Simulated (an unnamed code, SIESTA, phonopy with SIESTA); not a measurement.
**ZrO2 (Cubic zirconia): what a setting does to phonons from forces**

Wanted: convergence of finite-displacement phonons of ZrO2 (Cubic zirconia).

Method: DFT PBE, scalar-relativistic, plane waves, PAW (first level), in the unnamed code.

The database entry behind the starting cell differs from later determinations by our own check (about 0.5 % short), so it need not match the best structure at ambient conditions.

## (1) The structure

The structure is cubic, space group Fm-3m (No. 225). The conventional cell has a = 5.070 Å, b = 5.070 Å, c = 5.070 Å, α = 90.00°, β = 90.00°, γ = 90.00°. Zr has 8 O at 2.20 Å nearest. O has 4 Zr at 2.20 Å nearest. Farther neighbours and most contacts between anions are not listed.

## (2) A first look

A cheap run with smearing and empty bands tells whether the crystal has a gap, which sets the smearing width and the k meshes later on.

File input.yaml:

```yaml
crystal:
  lattice:
    - [-2.535, 0.0, 2.535]
    - [0.0, 2.535, 2.535]
    - [-2.535, 2.535, 0.0]
  atoms:
    - { symbol: Zr, position: [0.0, 0.0, 0.0] }
    - { symbol: O, position: [0.75, 0.75, 0.75] }
    - { symbol: O, position: [0.25, 0.25, 0.25] }
kpoints:
  mp_grid: { grid: [6, 6, 6] }
hamiltonian:
  xc: pbe
scf:
  occupations: { method: gaussian, width: 0.1 }
output:
  forces: true
  stress: true
  eigenvalues: true
```

On the command line:

```console
$ dft run input.yaml --threads 2 --pin off --max-ram 5120MiB --backend cpu --events-out ev --progress --plain --runs-dir out
```

Numbers of over 12 decimals in the logs are rounded to 6 here.

Output:

```text
Engine: dft, aarch64-unknown-linux-gnu
Pseudopotentials: kind: paw
Pseudopotential: Zr, paw, valence charge 12, recommended cutoff 420 eV (normal), Zr.paw
Pseudopotential: O, paw, valence charge 6, recommended cutoff 420 eV (normal), O.paw
Functional definition: PBE
  parameter kappa = 0.804
  parameter beta = 0.066725
  exchange = pbe_x(kappa = kappa, mu = beta*pi^2/3)
  correlation = pbe_c(beta = beta)
Crystal: 3 atoms, lattice volume = 32.581 Å³
Basis set: ecut = 420 eV, 609 PW (Γ), exchange–correlation on 48×48×48 points (8 copies of the dense FFT grid, shifted against one another)
Bands: 16, of which v1, the nominal top of the filled ones, is band 12 counted from 1 (11 counted from 0)
Symmetry: 48 space group operations
Space group: Fm-3m (ITA 225), of the structure as read, at distance tolerance 3.2e-5 Å
k-points: 16 of 216
Non-local potential: Zr, projectors of the file, l = 0: 3, l = 1: 2, l = 2: 2, l = 3: 2
[...]
E_ewald      = -1845.751294
  E_smearing   = -0.000000  (= −TS)
  E_closure    = 0.000000  (closes the sum)
  Σ components = -5323.801830   (vs F -5323.801830, Δ=0.00e0)
--- Forces (eV/Å), atoms counted from 1 ---
  atom   1  Zr     0.00000000     0.00000000    -0.00000000
  atom   2  O     -0.00000000    -0.00000000    -0.00000000
  atom   3  O      0.00000000     0.00000000     0.00000000
  max |Σ_I F_I| component: 3.47e-18 eV/Å
--- Stress (GPa, compression-positive) ---
        6.763397      -0.000000      -0.000000
       -0.000000       6.763397      -0.000000
        0.000000       0.000000       6.763397
  P = ⅓ Tr σ = 6.7634 GPa (67.634 kbar)
--- Band table (eV; the first three rows and the last of 16) ---
  k-point 0: bands = [... 8 lower, 7.0461, 11.8102, 11.8102, 11.8102, 15.7383, 15.7383, 19.0149, 21.8531]
  k-point 1: bands = [... 8 lower, 7.7723, 11.2074, 11.3587, 11.3587, 16.1913, 16.1913, 19.6158, 21.1805]
  k-point 2: bands = [... 8 lower, 9.1616, 10.2665, 10.8101, 10.8101, 16.5166, 16.5166, 18.7429, 21.0020]
  k-point 15: bands = [... 8 lower, 9.5537, 10.3704, 10.9162, 12.1958, 16.6172, 17.0958, 18.4694, 19.1262]
[key lines of the parts left out:]
SCF converged after 6 iterations
Free energy (F): -5323.801830 eV
Fermi energy:    14.042552 eV
```

Elapsed: 4.4 s, on 2 threads of Arm Neoverse N1, shared host; peak memory 0.24 GiB.

Numbers from this step:

| Property | Result |
| --- | --- |
| pressure | 6.763 GPa |
| gap on the k-mesh | 3.393 eV |
| volume per atom | 10.86 Å³ |

A gap of 3.4 eV opens on this mesh, so the crystal is taken as an insulator; the start stands at 6.8 GPa.

## (3) Relaxation

Harmonic phonons need atoms free of forces, and the cell at zero pressure is wanted, so the reference level first brings cell and atoms to rest.

input.yaml, the sections that differ from step 2:

```yaml
scf:
  occupations: { method: gaussian, width: 0.02 }
output:
  forces: true
  stress: true
  eigenvalues: true
  write_density: true
  write_potential: true
  elf: true
  volumetric_format: npy
relax:
  adjacent_minimum: "off"
  f_tol: 0.005
  max_steps: 80
  cell: { stress_tol: 0.05 }
# crystal, kpoints, hamiltonian: as in step 2
```

Output:

```text
[...]
Crystal: 3 atoms, lattice volume = 32.581 Å³
Basis set: ecut = 420 eV, 609 PW (Γ), exchange–correlation on 48×48×48 points (8 copies of the dense FFT grid, shifted against one another)
Bands: 16, of which v1, the nominal top of the filled ones, is band 12 counted from 1 (11 counted from 0)
Symmetry: 48 space group operations
[...]
k-points: 16 of 216
[...]
SCF iter   1: F=—  HF=-5323.801798 eV  |F-HF|=—  |Δ(HF+E_count)|=         —  Δρ=2.26e-3  dr2=1.10e-3  ethr=1.77e-3  ⟨swp⟩=6.0  Hψ=1228  notcnv=0
[...]
SCF iter   6: F=-5323.801830 eV  HF=-5323.801830 eV  |F-HF|=8.91e-11  |Δ(HF+E_count)|=   2.78e-8  Δρ=1.42e-6  dr2=4.51e-10  ethr=5.19e-11  ⟨swp⟩=4.9  Hψ=1451  notcnv=0
SCF 1 converged in 6 iterations: F = -5323.801830 eV  dr2 = 4.51e-10
[...]
relax step   1: F+E_penalty+E_count = -5323.80182966 eV  Δ(F+E_penalty+E_count) = +0.000e0 eV  max|allowed force component| = 3.855e-18 eV/Å  Δτ_max = 0.0000 Å  P = +6.763 GPa  Ω = 32.581 Å³  (6 SCF iters, dr2 threshold 1.00e-7 eV, accepted)
[...]
relax step   2: F+E_penalty+E_count = -5323.81472423 eV  Δ(F+E_penalty+E_count) = -1.289e-2 eV  max|allowed force component| = 4.626e-18 eV/Å  Δτ_max = 0.0000 Å  P = -1.079 GPa  Ω = 33.590 Å³  energy of the carried Pulay correction = -4.405e-3 eV  (5 SCF iters, dr2 threshold 3.00e-7 eV, accepted)
[...]
relax step   4: F+E_penalty+E_count = -5323.82026703 eV  Δ(F+E_penalty+E_count) = -4.430e-3 eV  max|allowed force component| = 2.506e-18 eV/Å  Δτ_max = 0.0000 Å  P = +0.181 GPa  Ω = 33.447 Å³  stress off target by 1.81e-1 GPa  SCF on the basis re-selected at this cell (its energy is not comparable with the rows above)  (6 SCF iters)
[...]
relax step   6: F+E_penalty+E_count = -5323.82017652 eV  Δ(F+E_penalty+E_count) = -1.385e-9 eV  max|allowed force component| = 3.855e-18 eV/Å  Δτ_max = 0.0000 Å  P = +0.006 GPa  Ω = 33.472 Å³  stress off target by 5.62e-3 GPa  SCF on the basis re-selected at this cell (its energy is not comparable with the rows above)  (7 SCF iters)
[...]
SCF converged after 7 iterations
Free energy (F): -5323.820177 eV
[...]
Internal energy: -5323.820177 eV  (E = F + TS)
E sigma→0 (E₀):  -5323.820177 eV
Fermi energy:    13.565613 eV
[...]
--- Stress (GPa, compression-positive) ---
        0.005624       0.000000       0.000000
        0.000000       0.005624      -0.000000
        0.000000      -0.000000       0.005624
  P = ⅓ Tr σ = 0.0056 GPa (0.056 kbar)
--- Band table (eV; the first three rows and the last of 16) ---
  k-point 0: bands = [... 8 lower, 6.7632, 11.3794, 11.3794, 11.3794, 15.2242, 15.2242, 18.3742, 21.0881]
  k-point 1: bands = [... 8 lower, 7.4547, 10.7807, 10.9435, 10.9435, 15.6529, 15.6529, 18.9818, 20.4539]
  k-point 2: bands = [... 8 lower, 8.7902, 9.8466, 10.4007, 10.4007, 15.9618, 15.9618, 18.1040, 20.2787]
  k-point 15: bands = [... 8 lower, 9.1608, 9.9743, 10.5124, 11.7621, 16.0644, 16.5154, 17.7927, 18.4536]
--- Relaxed structure (4 steps of the walk, 4 accepted, 2 SCFs on fresh bases) ---
  F+E_penalty+E_count = -5323.82017652 eV   max|allowed force component| = 3.855e-18 eV/Å   (the final SCF, on the basis selected at the relaxed cell)
  cell:  # Å, volume = 33.4721 Å³
    - [-2.557904, 0, 2.557904]
    - [0, 2.557904, 2.557904]
    - [-2.557904, 2.557904, 0]
  atoms:
    - { symbol: Zr, position: [0, 0, 0] }
    - { symbol: O, position: [0.75, 0.75, 0.75] }
    - { symbol: O, position: [0.25, 0.25, 0.25] }
```

The job ended after 13 s (2 threads; peak memory 0.27 GiB).

Relaxation path:

| step | energy less that of the first step (eV) | largest force component (eV/Å) | pressure (GPa) | volume (Å³) |
| --- | --- | --- | --- | --- |
| 1 | 0.0000 | 0.0000 | 6.76 | 32.58 |
| 2 | -0.0129 | 0.0000 | -1.08 | 33.59 |
| 3 | -0.0140 | 0.0000 | -0.04 | 33.45 |
| 4* | -0.0184 | 0.0000 | 0.18 | 33.45 |
| 5 | -0.0183 | 0.0000 | 0.00 | 33.47 |
| 6* | -0.0183 | 0.0000 | 0.01 | 33.47 |

Relaxation steps marked * repeat the geometry before them on a plane-wave basis chosen anew for their cell, so energy and pressure can jump there.

Forces are held to the 48 operations that the run works with; a distortion that breaks them can't arise in this run.

| conventional cell, symmetrised | before | after | change |
| --- | --- | --- | --- |
| a (Å) | 5.070 | 5.116 | +0.9 % |
| b (Å) | 5.070 | 5.116 | +0.9 % |
| c (Å) | 5.070 | 5.116 | +0.9 % |
| volume (Å³/atom) | 10.86 | 11.16 | +2.7 % |

The relaxed structure:

```xyz
3
Lattice="-2.5579 0.0000 2.5579 0.0000 2.5579 2.5579 -2.5579 2.5579 0.0000" Properties=species:S:1:pos:R:3 pbc="T T T"
Zr    0.0000    0.0000    0.0000
O    -3.8369    3.8369    3.8369
O    -1.2790    1.2790    1.2790
```

Worked out from the results:

```yaml
pressure: 0.005624 GPa
gap_on_the_k_mesh: 3.317 eV
volume_per_atom: 11.16 Å³
```

## (4) Tight relaxation

Linear response wants forces and stress near zero, so the relaxation is tightened. Mesh or smearing change with it, which can move the cell a little.

File input.yaml:

```yaml
crystal:
  lattice:
    - [-2.5579041824, 0.0, 2.5579041824]
    - [0.0, 2.5579041824, 2.5579041824]
    - [-2.5579041824, 2.5579041824, 0.0]
  atoms:
    - { symbol: Zr, position: [0.0, 0.0, 0.0] }
    - { symbol: O, position: [0.75, 0.75, 0.75] }
    - { symbol: O, position: [0.25, 0.25, 0.25] }
kpoints:
  mp_grid: { grid: [8, 8, 8] }
hamiltonian:
  xc: pbe
scf:
  occupations: { method: fixed }
output:
  forces: true
  stress: true
  eigenvalues: true
relax:
  adjacent_minimum: "off"
  f_tol: 0.001
  max_steps: 60
  cell: { stress_tol: 0.01 }
```

Output:

```text
[...]
Crystal: 3 atoms, lattice volume = 33.472 Å³
Basis set: ecut = 420 eV, 645 PW (Γ), exchange–correlation on 50×50×50 points (8 copies of the dense FFT grid, shifted against one another)
Bands: 16, of which v1, the nominal top of the filled ones, is band 12 counted from 1 (11 counted from 0)
Symmetry: 48 space group operations
[...]
k-points: 29 of 512
[...]
SCF iter   1: F=—  HF=-5323.820874 eV  |F-HF|=—  |Δ(HF+E_count)|=         —  Δρ=2.19e-3  dr2=1.11e-3  ethr=1.77e-3  ⟨swp⟩=4.0  Hψ=2042  notcnv=0  defer=58
[...]
SCF iter   6: F=-5323.820366 eV  HF=-5323.820366 eV  |F-HF|=7.98e-10  |Δ(HF+E_count)|=   4.86e-8  Δρ=2.35e-6  dr2=1.30e-9  ethr=5.04e-11  ⟨swp⟩=4.4  Hψ=2229  notcnv=0
SCF 1 converged in 6 iterations: F = -5323.820366 eV  dr2 = 1.30e-9
[...]
relax step   1: F+E_penalty+E_count = -5323.82036618 eV  Δ(F+E_penalty+E_count) = +0.000e0 eV  max|allowed force component| = 4.626e-18 eV/Å  Δτ_max = 0.0000 Å  P = +0.006 GPa  Ω = 33.472 Å³  (6 SCF iters, dr2 threshold 1.00e-7 eV, accepted)
[...]
SCF 2 converged in 8 iterations: F = -5323.820366 eV  dr2 = 7.07e-13
relax step   2: F+E_penalty+E_count = -5323.82036618 eV  Δ(F+E_penalty+E_count) = -7.249e-10 eV  max|allowed force component| = 3.662e-18 eV/Å  Δτ_max = 0.0000 Å  P = +0.006 GPa  Ω = 33.472 Å³  stress off target by 6.34e-3 GPa  SCF on the basis re-selected at this cell (its energy is not comparable with the rows above)  (8 SCF iters)
[...]
SCF converged after 8 iterations
Free energy (F): -5323.820366 eV
[...]
Internal energy: -5323.820366 eV  (E = F + TS)
E sigma→0 (E₀):  -5323.820366 eV
Fermi energy:    11.906991 eV
[...]
--- Stress (GPa, compression-positive) ---
        0.006340       0.000000       0.000000
       -0.000000       0.006340       0.000000
       -0.000000      -0.000000       0.006340
  P = ⅓ Tr σ = 0.0063 GPa (0.063 kbar)
--- Band table (eV; the first three rows and the last of 29) ---
  k-point 0: bands = [... 8 lower, 6.7632, 11.3793, 11.3793, 11.3793, 15.2242, 15.2242, 18.3742, 21.0881]
  k-point 1: bands = [... 8 lower, 7.1697, 11.0131, 11.1069, 11.1069, 15.4997, 15.4997, 18.8437, 20.5888]
  k-point 2: bands = [... 8 lower, 8.1327, 10.2836, 10.6253, 10.6253, 15.8961, 15.8961, 18.6220, 20.4559]
  k-point 28: bands = [... 8 lower, 9.5560, 9.5560, 10.5484, 11.7098, 16.2834, 16.4118, 18.0640, 18.0640]
--- Relaxed structure (1 steps of the walk, 1 accepted, 1 SCFs on fresh bases) ---
[...]
cell:  # Å, volume = 33.4721 Å³
    - [-2.5579041824, 0.0, 2.5579041824]
    - [0.0, 2.5579041824, 2.5579041824]
    - [-2.5579041824, 2.5579041824, 0.0]
  atoms:
    - { symbol: Zr, position: [0.0, 0.0, 0.0] }
    - { symbol: O, position: [0.75, 0.75, 0.75] }
    - { symbol: O, position: [0.25, 0.25, 0.25] }
```

Wall time 4.8 s (2 threads); peak memory 0.27 GiB.

Little changed from the start: no atom moved by 0.005 Å and no cell edge by 0.1 %.

Worked out from the results:

| Item | Value |
| --- | --- |
| pressure | 0.006340 GPa |

The pressure is down to 0.006 GPa, small enough for phonons.

## (5) Reference phonons by linear response

Linear response needs no supercell and no finite shift, so it serves as the reference. The response to a field is asked too, for the Born charges and infrared strengths.

input.yaml, the sections that differ from step 4:

```yaml
output:
  eigenvalues: true
phonons:
  method: dfpt
  dielectric: true
  rigid_motions: translations
# crystal, kpoints, hamiltonian, scf: as in step 4
# relax: removed
```

Output:

```text
[...]
Crystal: 3 atoms, lattice volume = 33.472 Å³
Basis set: ecut = 420 eV, 645 PW (Γ), exchange–correlation on 50×50×50 points (8 copies of the dense FFT grid, shifted against one another)
Bands: 16, of which v1, the nominal top of the filled ones, is band 12 counted from 1 (11 counted from 0)
Symmetry: 48 space group operations
k-points: 95 of 512 (irreducible under 4 space group operations, time reversal used)
[...]
SCF iter   1: F=—  HF=-5323.821120 eV  |F-HF|=—  |Δ(HF+E_count)|=         —  Δρ=2.16e-3  dr2=1.08e-3  ethr=1.77e-3  ⟨swp⟩=4.0  Hψ=6643  notcnv=0  defer=190
[...]
SCF iter   7: F=-5323.820366 eV  HF=-5323.820366 eV  |F-HF|=5.46e-12  |Δ(HF+E_count)|=  5.46e-12  Δρ=5.64e-7  dr2=4.58e-11  ethr=1.00e-12  ⟨swp⟩=7.8  Hψ=8456  notcnv=0
SCF 1 converged in 7 iterations: F = -5323.820366 eV  dr2 = 4.58e-11
[...]
DFPT response loops at Γ: preconditioner auto → none (the input reference at scf.mixing.eps_inf says where Resta's filter doesn't serve); β = 0.50; Broyden in place of MSR1
SCF converged after 7 iterations
Free energy (F): -5323.820366 eV
[...]
Internal energy: -5323.820366 eV  (E = F + TS)
E sigma→0 (E₀):  -5323.820366 eV
Fermi energy:    11.906988 eV
[...]
--- Band table (eV; the first three rows and the last of 95) ---
  k-point 0: bands = [... 8 lower, 6.7632, 11.3793, 11.3793, 11.3793, 15.2242, 15.2242, 18.3743, 21.0881]
  k-point 1: bands = [... 8 lower, 7.1697, 11.0131, 11.1069, 11.1069, 15.4997, 15.4997, 18.8437, 20.5888]
  k-point 2: bands = [... 8 lower, 8.1327, 10.2836, 10.6253, 10.6253, 15.8961, 15.8961, 18.6220, 20.4559]
  k-point 94: bands = [... 8 lower, 8.7878, 10.4179, 10.4179, 11.9070, 15.6537, 16.5606, 17.6002, 19.0541]
--- Phonons (Γ-DFPT): 2 representative perturbations + reference, on 95 of 512 k-points (Σ response iterations 6) ---
  k mesh reduced under 4 symmetry operations, with k and −k counted as one. Each operation leaves every solved perturbation unchanged. A smaller set is not considered because the run solves the response to a homogeneous field
  ASR residual: 3.413e-4 → 0.000e0 eV/Å²; symmetrization residual: 2.098e-7 eV/Å²
  ASR residual per site (eV/Å²): 2.68e-4 3.41e-4 3.41e-4
  Γ frequencies (cm⁻¹): 0.00 0.00 0.00 219.60 219.60 219.60 548.74 548.74 548.74
  ε∞ (high-frequency dielectric tensor):
        5.814451    -0.000000     0.000000
        0.000000     5.814451     0.000000
        0.000000    -0.000000     5.814451
  ε⁰ (static dielectric tensor: ions relaxed, cell fixed):
       48.315814     0.000000    -0.000000
        0.000000    48.315814     0.000000
       -0.000000     0.000000    48.315814
  ε⁰ − ε∞ (ionic part):
       42.501363     0.000000    -0.000000
        0.000000    42.501363     0.000000
       -0.000000     0.000000    42.501363
  softest optical mode at Γ: 219.60 cm⁻¹; the repairs (sum rule, projections) moved no ω² at Γ by more than (2.42 cm⁻¹)²
  Born effective charges Z* (e; rows j = field, columns β = displacement):
    site 0:
         5.74700   -0.00000    0.00000
        -0.00000    5.74700   -0.00000
        -0.00000   -0.00000    5.74700
    site 1:
        -2.87350    0.00000   -0.00000
         0.00000   -2.87350    0.00000
         0.00000    0.00000   -2.87350
    site 2:
        -2.87350    0.00000   -0.00000
         0.00000   -2.87350    0.00000
         0.00000    0.00000   -2.87350
  Z* charge neutrality: 1.525e-5 e pre-enforcement
  k-mesh period / interband length: 28.9 Å / 1.34 Å = 21.67 at k = (0.0000, 0.0000, 0.0000), direct gap 3.845 eV — 14 or more, which is no proof of convergence
  optical modes at Γ without the LO–TO term, one row a degenerate level:
      ω (cm⁻¹)  modes    IR ((D/Å)²/amu)
        219.60      3            96.4993
        548.74      3             0.0000
  optical modes at Γ + LO–TO along q̂ = [1.0000, 0.0000, 0.0000]:
      ω (cm⁻¹)  modes    IR ((D/Å)²/amu)
        219.60      2            64.3329
        548.74      3             0.0000
        633.04      1            32.1664
  optical modes at Γ + LO–TO along q̂ = [0.0000, 1.0000, 0.0000]:
      ω (cm⁻¹)  modes    IR ((D/Å)²/amu)
        219.60      2            64.3329
        548.74      3             0.0000
        633.04      1            32.1664
  optical modes at Γ + LO–TO along q̂ = [0.0000, 0.0000, 1.0000]:
      ω (cm⁻¹)  modes    IR ((D/Å)²/amu)
        219.60      2            64.3329
        548.74      3             0.0000
        633.04      1            32.1664
```

The job ended after 31 s (2 threads; peak memory 0.48 GiB).

Worked out from the results:

- sum-rule residual before enforcement: 3.41e-4 eV/Å²
- miss of the charge sum rule: 1.53e-5 e
- highest optical zone-centre mode (no LO-TO term): 548.7 cm⁻¹
- lowest optical zone-centre mode: 219.6 cm⁻¹
- mean high-frequency dielectric constant: 5.814
- largest Born charge in size (third of the trace): 5.747 e
- mean static dielectric constant: 48.32
- highest mode moved by the LO-TO term: 633.0 cm⁻¹

No LO-TO term; unit eigenvectors of the mass-weighted matrix. Modes at Γ, with each element's share of the kinetic energy:

| mode | frequency (cm⁻¹) | symmetry | Zr % | O % |
| --- | --- | --- | --- | --- |
| 1 | 0.0 | T1u | 74 | 26 |
| 2 | 0.0 | T1u | 74 | 26 |
| 3 | 0.0 | T1u | 74 | 26 |
| 4 | 219.6 | T1u | 26 | 74 |
| 5 | 219.6 | T1u | 26 | 74 |
| 6 | 219.6 | T1u | 26 | 74 |
| 7 | 548.7 | T2g | 0 | 100 |
| 8 | 548.7 | T2g | 0 | 100 |
| 9 | 548.7 | T2g | 0 | 100 |

Displacements in mode 6 (219.6 cm⁻¹), the largest set to 1:
```
Zr1  0.00 -0.02 -0.35
O2   0.00  0.05  1.00
O3   0.00  0.05  1.00
```

Displacements in mode 7 (548.7 cm⁻¹), the largest set to 1:
```
Zr1  0.00  0.00  0.00
O2   0.12  1.00  0.06
O3  -0.12 -1.00 -0.06
```

Transverse modes. Infrared lines, with heights relative to the strongest:

| position (cm⁻¹) | label | IR intensity ((D/Å)²/amu), degenerate modes summed, relative |
| --- | --- | --- |
| 220 | T1u | 100 |
| 549 | T2g | 0.0 |

The lowest optical mode at Γ lies at 220 cm⁻¹.

(Continued in part 2 of 3.)

[Host names and launcher messages were left out of these logs when they were recorded.]

[Logs are printed without paths, hosts, clocks, repeated set-up lines and the standing remarks that a program may print on its own settings, such as how far it seeks lower states.]

[Hosts, paths, dates, database ids (printed as entryN), source tags and the programs' standing remarks are cut or masked in the printed files.]
